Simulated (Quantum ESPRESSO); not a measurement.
# The (100) face of bcc K (6-atom slab): surface electronic structure, part 2 of 2

Aim: the bands that angle-resolved photoemission would see on the (100) face of bcc K (6-atom slab), and the vacuum level.

Quantum ESPRESSO 7.5; DFT, PBEsol, plane waves, ultrasoft GBRV pseudopotentials, scalar-relativistic.

So far, work function, upper face (eV): step 5 (planar potential and vacuum level) 2.26.

## Step 7: Bands by layer (continued)

States with weight above 0.08 nearest the zero at M of the zone, within the window kept, -2.1 to 3.7 eV (levels that the program groups as degenerate share a row):

| E (eV) | weight, total | weight, top | weight, middle |
| --- | --- | --- | --- |
| 0.55 | 2.00 | 0.10 | 0.55 |
| 0.74 | 2.00 | 0.09 | 0.60 |
| 0.92 | 2.00 | 0.30 | 0.12 |
| 0.95 | 2.00 | 0.29 | 0.05 |
| 1.31 | 2.00 | 0.42 | 0.50 |
| 1.40 | 2.00 | 0.60 | 0.34 |
| 1.81 | 2.00 | 0.45 | 0.11 |
| 2.34 | 2.00 | 0.54 | 0.37 |
| 2.66 | 2.00 | 0.77 | 0.04 |
| 2.77 | 2.00 | 0.71 | 0.04 |

States with weight above 0.08 nearest the zero at Γ of the zone, within the window kept, -2.1 to 3.7 eV (levels that the program groups as degenerate share a row):

| E (eV) | weight, total | weight, top | weight, middle |
| --- | --- | --- | --- |
| -2.10 | 1.00 | 0.06 | 0.28 |
| -1.73 | 1.00 | 0.18 | 0.02 |
| -1.16 | 1.00 | 0.27 | 0.23 |
| -0.44 | 1.00 | 0.27 | 0.06 |
| 0.28 | 1.00 | 0.23 | 0.14 |
| 0.99 | 1.00 | 0.20 | 0.14 |
| 1.53 | 1.00 | 0.24 | 0.04 |
| 1.74 | 1.00 | 0.06 | 0.28 |
| 1.89 | 1.00 | 0.25 | 0.10 |
| 2.03 | 1.00 | 0.18 | 0.02 |

States with weight above 0.08 nearest the zero at X of the zone, within the window kept, -2.1 to 3.7 eV (levels that the program groups as degenerate share a row):

| E (eV) | weight, total | weight, top | weight, middle |
| --- | --- | --- | --- |
| -0.62 | 2.00 | 0.11 | 0.57 |
| -0.29 | 2.00 | 0.34 | 0.04 |
| 0.20 | 2.00 | 0.49 | 0.47 |
| 0.87 | 2.00 | 0.55 | 0.12 |
| 1.49 | 2.00 | 0.48 | 0.29 |
| 2.10 | 2.00 | 0.47 | 0.21 |
| 2.65 | 2.00 | 0.52 | 0.18 |
| 3.12 | 2.00 | 0.42 | 0.24 |
| 3.21 | 2.00 | 0.09 | 0.52 |
| 3.37 | 2.00 | 0.17 | 0.33 |

## Step 8: Other settings: self-consistent run: mixing_beta = 0.2 and mixing_mode = "plain"

This step: DFT, PBEsol, plane waves, ultrasoft GBRV pseudopotentials, scalar-relativistic; changed: mixing_beta = 0.2, mixing_mode = "plain" (Quantum ESPRESSO 7.5).

Some settings are changed to see whether the read-outs move.

scf.in reads:

```
&control
  calculation = 'scf'
  prefix = 'pes'
  outdir = './tmp'
  pseudo_dir = './pp'
  tprnfor = .true.
/
&system
  ibrav = 0
  nat = 6
  ntyp = 1
  ecutwfc = 40.0
  ecutrho = 200.0
  occupations = 'smearing'
  nbnd = 50
  smearing = 'fd'
  degauss = 0.00367
/
&electrons
  conv_thr = 3.6e-08
  mixing_beta = 0.2
  electron_maxstep = 120
  mixing_mode = 'plain'
  mixing_ndim = 4
/
ATOMIC_SPECIES
K 39.0983 k_pbesol_v1.4.uspp.F.UPF
CELL_PARAMETERS angstrom
 5.224999970 0.000000000 0.000000000
 0.000000000 5.224999970 0.000000000
 0.000000000 0.000000000 26.062498420
ATOMIC_POSITIONS crystal
K 1.000000000 1.000000000 0.750599550
K 0.500000000 0.500000000 0.650359740
K 1.000000000 1.000000000 0.550119930
K 0.500000000 0.500000000 0.449880110
K 1.000000000 1.000000000 0.349640300
K 0.500000000 0.500000000 0.249400490
K_POINTS automatic
8 8 1 0 0 0
```

Started as:

```
> OMP_NUM_THREADS=1 mpirun -n 4 pw.x -nk 4 -in scf.in > scf.out
```

Wall time 87 s (4 MPI ranks of Intel Xeon 6975P-C (Granite Rapids), shared host).

Against step 4 (now other mixing), the free energy stays within 0.05 meV an atom. The two runs end at the same energy.

## Step 9: Other settings: planar potential: mixing_beta = 0.2 and mixing_mode = "plain"

pp.in reads:

```
&inputpp
  prefix = 'pes'
  outdir = './tmp'
  filplot = 'v.dat'
  plot_num = 11
/
```

average.in reads:

```
1
v.dat
1.0
400
3
3.779
```

Started as:

```
> OMP_NUM_THREADS=1 pp.x -in pp.in > pp.out
> OMP_NUM_THREADS=1 average.x < average.in > average.out
```

The job ended after 3.2 s (1 MPI rank).

The planar mean, electrostatic potential oscillates, so the rows of the table below give means over windows of 2.61 Å about each position, cut where the curve ends. Its maxima inside the range that stand out by 2 % of the span (Å: eV): 7.8: 0.957, 10.4: 0.940, 13.0: 0.923, 15.6: 0.940, 18.2: 0.957. Its minima: 6.5: -4.90, 9.1: -4.73, 11.7: -4.77, 14.3: -4.77, 16.9: -4.73, 19.5: -4.90.

From the Fermi level. Table of planar mean, electrostatic potential by z; means over each step:

z (Å), planar mean, electrostatic potential (eV) and a bar from the least value:
```
     1.30       2.26 ##############################
     3.92       2.02 ############################
     6.53      -1.23 
     9.14      -1.17 #
    11.75      -1.21 
    14.36      -1.21 
    16.97      -1.17 #
    19.58      -1.23 
    22.19       2.03 ############################
    24.80       2.26 ##############################
```

## Step 10: Projected DOS and spectra: mixing_beta = 0.2 and mixing_mode = "plain"

projwfc.in reads:

```
&projwfc
  prefix = 'pes'
  outdir = './tmp'
  filpdos = 'pes'
  ngauss = 0
  degauss = 0.01102
  DeltaE = 0.05
  Emin = -29.71
  Emax = 12.29
/
```

Started as:

```
> OMP_NUM_THREADS=1 mpirun -n 4 projwfc.x -in projwfc.in > projwfc.out
```

Elapsed: 1.8 s, on 4 MPI ranks.

Numbers from this step:

| Property | Result |
| --- | --- |
| share of occupied states in no projected shell | 0.0014 of the occupied states in the window |

Simulated valence spectra by photon energy, shown to 13 eV, since a deeper line would dwarf them at some energies; the 100 % can be that line's tail at the edge; this run's widths, added to any smearing of the DOS itself: Gaussian 0.2 eV, Lorentzian 0.2 eV plus 0.03 an eV of depth. Table of intensity by binding energy, zero at the Fermi level; values in % of the maximum within 13 eV:

| binding energy (eV) | 21.2 eV | 100 eV | 600 eV | 1486.7 eV | 9251.7 eV |
| --- | --- | --- | --- | --- | --- |
| -1 | 2.26 | 3.20 | 3.14 | 3.46 | 3.83 |
| 0 | 51.9 | 17.3 | 16.6 | 23.6 | 51.0 |
| 1 | 80.7 | 24.1 | 24.5 | 37.3 | 89.4 |
| 2 | 28.3 | 10.3 | 11.2 | 16.8 | 39.1 |
| 3 | 1.93 | 4.96 | 4.91 | 5.24 | 4.93 |
| 4 | 0.730 | 5.48 | 5.39 | 5.49 | 3.96 |
| 5 | 0.394 | 6.43 | 6.32 | 6.37 | 4.19 |
| 6 | 0.248 | 7.77 | 7.63 | 7.65 | 4.84 |
| 7 | 0.171 | 9.63 | 9.46 | 9.47 | 5.87 |
| 8 | 0.125 | 12.3 | 12.1 | 12.1 | 7.40 |
| 9 | 0.0958 | 16.2 | 16.0 | 15.9 | 9.72 |
| 10 | 0.0756 | 22.4 | 22.1 | 22.1 | 13.4 |
| 11 | 0.0612 | 32.9 | 32.6 | 32.5 | 19.7 |
| 12 | - | 53.2 | 52.9 | 52.8 | 32.0 |

Spectra as before, but with a recipe of its own (widths, and in some runs the light), which changes peak heights and what is resolved: Gaussian 0.2 eV, Lorentzian 0.2 eV plus 0.03 times the binding energy, unpolarised light, analyser at 54.7°, emission 30° from the normal, Fermi edge at 20 K; some photon energies differ too.

Side by side:

| quantity | this run | base run | difference |
| --- | --- | --- | --- |
| DOS at the Fermi level (states/eV/cell) | 4.6348 | 4.6347 | 1.0e-4 |

## Step 11: Results

| Item | Value |
| --- | --- |
| work function | 2.26 eV |
| states held at the top | 2.66 eV at M (38 % on each face) |

What this shows: The Fermi level of the (100) face of bcc K (6-atom slab) lies 2.26 eV below the vacuum. 1 level of weight over 0.3 between −3.0 and 3.0 eV at the labelled points keeps to the outer layers (over 36 % in the top region, under 6 % in the middle), as surface states do (in so thin a slab a quantum-well level with a node in the middle can look the same); it lies at 2.66 eV (M), an empty state that only inverse or two-photon photoemission would see. At 21.2 eV the valence spectrum has its highest listed peak within 10.8 eV at 0.3 eV (K 4s). At 1486.7 eV the valence spectrum has its highest listed peaks within 13 eV at 0.3 eV (K 4s) and 0.8 eV (K 4s), and the deeper K 3p line at 15.6 eV is higher still (without the spin–orbit splitting that a measurement shows). The shell named is the one with most of the intensity, cross sections included, not always the one with most states there. Small or evenly spaced maxima in the DOS and spectra can be ripples of the k-mesh or the slab's few quantum-well levels. The slab's own atoms span 13.1 Å, so bulk bands appear as a few quantum-well levels, and states of the two faces can mix.

[Logs are printed without paths, hosts, clocks, repeated set-up lines and the standing remarks that a program may print on its own settings, such as how far it seeks lower states.]

[Hosts, paths, dates, database ids (printed as entryN), source tags and the programs' standing remarks are cut or masked in the printed files.]

[Maps of the electrostatic potential energy from the unnamed code leave out the sawtooth potential of an applied field or a dipole correction, so their vacuum need not be flat; work functions include it.]
